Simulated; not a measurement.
## Collinear magnetic orders of Eu2BBrN2

Wanted: the moments of Eu2BBrN2 and the energy of each order that was tried.

Method: PBEsol with U = 6 eV on Eu f; plane-wave spin-polarised DFT, collinear, default PAW files, self-consistent single point.

Report form: the programs' logs are mostly left out.

### Step 1. Starting point

Symmetry: R-3m, No. 166, trigonal system. The conventional cell has a = 4.060 Å, b = 4.060 Å, c = 26.746 Å, α = 90.00°, β = 90.00°, γ = 120.00°. Nearest to Eu lie 3 N at 2.48 Å and 3 B at 3.20 Å and 3 Br at 3.27 Å. Nearest to B lie 2 N at 1.35 Å and 6 Eu at 3.20 Å. Br has 6 Eu at 3.27 Å nearest. Nearest to N lie 1 B at 1.35 Å and 3 Eu at 2.48 Å. Farther neighbours and most contacts between anions are not listed.

Structure file:

```
Eu B Br N
1.0
     2.02977    1.17189    8.91538
    -2.02977    1.17189    8.91538
     0.00000   -2.34378    8.91538
Eu B Br N
2 1 1 2
Direct
  0.24817 0.24817 0.24817
  0.75183 0.75183 0.75183
  0.50000 0.50000 0.50000
  0.00000 0.00000 0.00000
  0.44936 0.44936 0.44936
  0.55064 0.55064 0.55064
```

### Step 2. Order 1, typed as ferro ++

The density is converged from the given moments; the state reached depends on that start.

All moments start parallel, the simplest order.

input.yaml reads:

```yaml
crystal:
  lattice:
    - [2.0297721196, 1.1718894796, 8.9153820837]
    - [-2.0297721196, 1.1718894796, 8.9153820837]
    - [0.0, -2.3437789592, 8.9153820837]
  atoms:
    - { symbol: Eu, position: [0.248169, 0.248169, 0.248169], spin: 7.0 }
    - { symbol: Eu, position: [0.751831, 0.751831, 0.751831], spin: 7.0 }
    - { symbol: B, position: [0.5, 0.5, 0.5] }
    - { symbol: Br, position: [0.0, 0.0, 0.0] }
    - { symbol: "N", position: [0.44936, 0.44936, 0.44936] }
    - { symbol: "N", position: [0.55064, 0.55064, 0.55064] }
magnetization:
  spin_polarized: true
kpoints:
  mp_grid: { grid: [10, 10, 10] }
hamiltonian:
  xc: pbesol
  hubbard:
    sites: [{ species: Eu, l: f, u_eff: 6.0 }]
    projectors: ortho-atomic
scf:
  occupations: { method: fermi_dirac, width: 0.05 }
checkpoint:
  write: ground.run
  compress: false
  write_wavefunctions: false
  write_every: 100000
```

On the command line:

```
> dft run input.yaml --threads 4 --pin off --max-ram 8192MiB --backend cpu --events-out ev --progress --plain --runs-dir out
```

Elapsed: 41 s, on 4 threads of AMD EPYC 7R13 (Zen 3), shared host; peak memory 1.4 GiB.

Site moment by atom:

```csv
atom,site moment (μB)
Eu1,6.73
Eu2,6.73
B3,0.00
Br4,-0.01
N5,-0.03
N6,-0.03
```

The run ends ferromagnetic, with moments up to 6.73 μB.

### Step 3. Start 2: antiferro q=(0,0,1/2) +−+−

Wavevectors q are in fractions of the reciprocal vectors of the first cell as typed.

Opposed moments come next; the k mesh has the same density, so that energies compare.

This order needs a doubled cell of 12 atoms.

input.yaml, the sections that differ from step 2:

```yaml
crystal:
  lattice:
    - [2.0297721196, 1.1718894796, 8.9153820837]
    - [-2.0297721196, 1.1718894796, 8.9153820837]
    - [0.0, -4.6875579184, 17.8307641674]
  atoms:
    - { symbol: Eu, position: [0.248169, 0.248169, 0.1240845], spin: 7.0 }
    - { symbol: Eu, position: [0.248169, 0.248169, 0.6240845], spin: -7.0 }
    - { symbol: Eu, position: [0.751831, 0.751831, 0.3759155], spin: 7.0 }
    - { symbol: Eu, position: [0.751831, 0.751831, 0.8759155], spin: -7.0 }
    - { symbol: B, position: [0.5, 0.5, 0.25] }
    - { symbol: B, position: [0.5, 0.5, 0.75] }
    - { symbol: Br, position: [0.0, 0.0, 0.0] }
    - { symbol: Br, position: [0.0, 0.0, 0.5] }
    - { symbol: "N", position: [0.44936, 0.44936, 0.22468] }
    - { symbol: "N", position: [0.44936, 0.44936, 0.72468] }
    - { symbol: "N", position: [0.55064, 0.55064, 0.27532] }
    - { symbol: "N", position: [0.55064, 0.55064, 0.77532] }
kpoints:
  mp_grid: { grid: [10, 10, 5] }
# magnetization, hamiltonian, scf, checkpoint: as in step 2
```

The job ended after 5 min (4 threads; peak memory 4.7 GiB).

The run was cut off at its time limit.

The program's message: “Error: SIGTERM received: cancelled by the caller after 6 completed SCF iterations”

### Step 4. Order 3, typed as antiferro q=(1/2,1/2,1/2) +−−+

The cell is doubled to 12 atoms to hold this order.

input.yaml, the sections that differ from step 3:

```yaml
crystal:
  lattice:
    - [4.0595442392, 2.3437789592, 17.8307641674]
    - [0.0, 2.3437789592, 17.8307641674]
    - [2.0297721196, -1.1718894796, 17.8307641674]
  atoms:
    - { symbol: Eu, position: [0.8759155, 0.248169, 0.248169], spin: 7.0 }
    - { symbol: Eu, position: [0.3759155, 0.248169, 0.248169], spin: -7.0 }
    - { symbol: Eu, position: [0.6240845, 0.751831, 0.751831], spin: -7.0 }
    - { symbol: Eu, position: [0.1240845, 0.751831, 0.751831], spin: 7.0 }
    - { symbol: B, position: [0.75, 0.5, 0.5] }
    - { symbol: B, position: [0.25, 0.5, 0.5] }
    - { symbol: Br, position: [0.0, 0.0, 0.0] }
    - { symbol: Br, position: [0.5, 0.0, 0.0] }
    - { symbol: "N", position: [0.77532, 0.44936, 0.44936] }
    - { symbol: "N", position: [0.27532, 0.44936, 0.44936] }
    - { symbol: "N", position: [0.72468, 0.55064, 0.55064] }
    - { symbol: "N", position: [0.22468, 0.55064, 0.55064] }
kpoints:
  mp_grid: { grid: [5, 10, 10] }
# magnetization, hamiltonian, scf, checkpoint: as in step 3
```

Run time: 1.7 min. Hardware: 4 threads; peak memory 2.5 GiB.

Site moment by atom:

```csv
atom,site moment (μB)
Eu1,6.73
Eu2,-6.73
Eu3,-6.73
Eu4,6.73
B5,0.00
B6,0.00
Br7,0.01
Br8,-0.01
N9,-0.03
N10,0.03
N11,0.03
N12,-0.03
```

The run ends antiferromagnetic, with moments up to 6.73 μB.

### Step 5. Order 4, typed as antiferro q=(1/2,1/2,1/2) +−+−

This order needs a doubled cell of 12 atoms.

Edit input.yaml of step 4 so:

```diff
@@ -8,4 +8,4 @@
     - { symbol: Eu, position: [0.3759155, 0.248169, 0.248169], spin: -7.0 }
-    - { symbol: Eu, position: [0.6240845, 0.751831, 0.751831], spin: -7.0 }
-    - { symbol: Eu, position: [0.1240845, 0.751831, 0.751831], spin: 7.0 }
+    - { symbol: Eu, position: [0.6240845, 0.751831, 0.751831], spin: 7.0 }
+    - { symbol: Eu, position: [0.1240845, 0.751831, 0.751831], spin: -7.0 }
     - { symbol: B, position: [0.75, 0.5, 0.5] }
```

Wall time 93 s (4 threads); peak memory 2.5 GiB.

The run ends antiferromagnetic, with moments up to 6.73 μB.

### Step 6. Order 5, typed as antiferro +−

input.yaml, the sections that differ from step 5:

```yaml
crystal:
  lattice:
    - [2.0297721196, 1.1718894796, 8.9153820837]
    - [-2.0297721196, 1.1718894796, 8.9153820837]
    - [0.0, -2.3437789592, 8.9153820837]
  atoms:
    - { symbol: Eu, position: [0.248169, 0.248169, 0.248169], spin: 7.0 }
    - { symbol: Eu, position: [0.751831, 0.751831, 0.751831], spin: -7.0 }
    - { symbol: B, position: [0.5, 0.5, 0.5] }
    - { symbol: Br, position: [0.0, 0.0, 0.0] }
    - { symbol: "N", position: [0.44936, 0.44936, 0.44936] }
    - { symbol: "N", position: [0.55064, 0.55064, 0.55064] }
kpoints:
  mp_grid: { grid: [10, 10, 10] }
# magnetization, hamiltonian, scf, checkpoint: as in step 5
```

Elapsed: 62 s, on 4 threads; peak memory 1.5 GiB.

The run ends antiferromagnetic, with moments up to 6.73 μB, 0.0809 meV an atom below the first run in free energy.

### Step 7. Order 6, typed as antiferro q=(0,1/2,1/2) +−+−

This order needs a doubled cell of 12 atoms.

input.yaml, the sections that differ from step 6:

```yaml
crystal:
  lattice:
    - [2.0297721196, 1.1718894796, 8.9153820837]
    - [-4.0595442392, 2.3437789592, 17.8307641674]
    - [-2.0297721196, -1.1718894796, 17.8307641674]
  atoms:
    - { symbol: Eu, position: [0.248169, 0.0, 0.248169], spin: 7.0 }
    - { symbol: Eu, position: [0.248169, 0.5, 0.248169], spin: -7.0 }
    - { symbol: Eu, position: [0.751831, 0.0, 0.751831], spin: 7.0 }
    - { symbol: Eu, position: [0.751831, 0.5, 0.751831], spin: -7.0 }
    - { symbol: B, position: [0.5, 0.0, 0.5] }
    - { symbol: B, position: [0.5, 0.5, 0.5] }
    - { symbol: Br, position: [0.0, 0.0, 0.0] }
    - { symbol: Br, position: [0.0, 0.5, 0.0] }
    - { symbol: "N", position: [0.44936, 0.0, 0.44936] }
    - { symbol: "N", position: [0.44936, 0.5, 0.44936] }
    - { symbol: "N", position: [0.55064, 0.0, 0.55064] }
    - { symbol: "N", position: [0.55064, 0.5, 0.55064] }
kpoints:
  mp_grid: { grid: [10, 5, 10] }
# magnetization, hamiltonian, scf, checkpoint: as in step 6
```

It took 5 min on 4 threads; peak memory 5.1 GiB.

The run was cut off at its time limit.

### Step 8. Energies of the orders

Lowest of the starts tried; no proof of the ground state. Ranking, by row:

```
                   typed order        final state  order kept  energy over the lowest (meV an atom)  energy (meV a magnetic atom)  largest moment (μB)  net moment (μB a cell)  atoms
                  antiferro +-  antiferromagnetic         yes                                     0                             0                6.731                       0      6
antiferro q=(1/2,1/2,1/2) +--+  antiferromagnetic         yes                                 0.032                         0.097                6.731                       0     12
antiferro q=(1/2,1/2,1/2) +-+-  antiferromagnetic         yes                                 0.058                         0.175                6.731                       0     12
                      ferro ++      ferromagnetic         yes                                 0.081                         0.243                 6.73                      14      6
```

### Step 9. What came out

* lowest state found: antiferromagnetic (typed antiferro +−)
* largest site moment in that state: 6.73 μB
* net moment a cell in that state: 0 μB
* next state: antiferromagnetic, 0.0972 meV a magnetic atom higher

In words: Of the runs that finished, the antiferromagnetic state from the start «antiferro +−» lies lowest, with moments up to 6.73 μB, 0.097 meV a magnetic atom below the next, another antiferromagnetic state. The two lowest states lie so close that the mesh, the functional or spin–orbit coupling could swap them. The moments on Eu change by no more than 1 % between the orders, so they keep their size. Not in the ranking, since the run did not finish: «antiferro q=(0,0,1/2) +−+−» and «antiferro q=(0,1/2,1/2) +−+−».

**Limits.** Only 4 distinct collinear end states were compared; further patterns, canted and longer-period orders are not in the ranking. The cell is a computed entry of a database, at its computed volume; whether it is the phase that this substance takes at low temperature was not checked, so the results belong to this structure alone. The 4f shell is half filled, so it carries no orbital moment to first order.

[Logs and program files are shortened in this print: banners, set-up blocks, solver, clock and traceback lines can be left out without a mark of their own.]

[Logs are printed without paths, hosts, clocks, repeated set-up lines and the standing remarks that a program may print on its own settings, such as how far it seeks lower states.]

[Hosts, paths, dates, database ids (printed as entryN), source tags and the programs' standing remarks are cut or masked in the printed files.]

[Where a cell is said to come from a database of computed structures, the database is the Materials Project.]
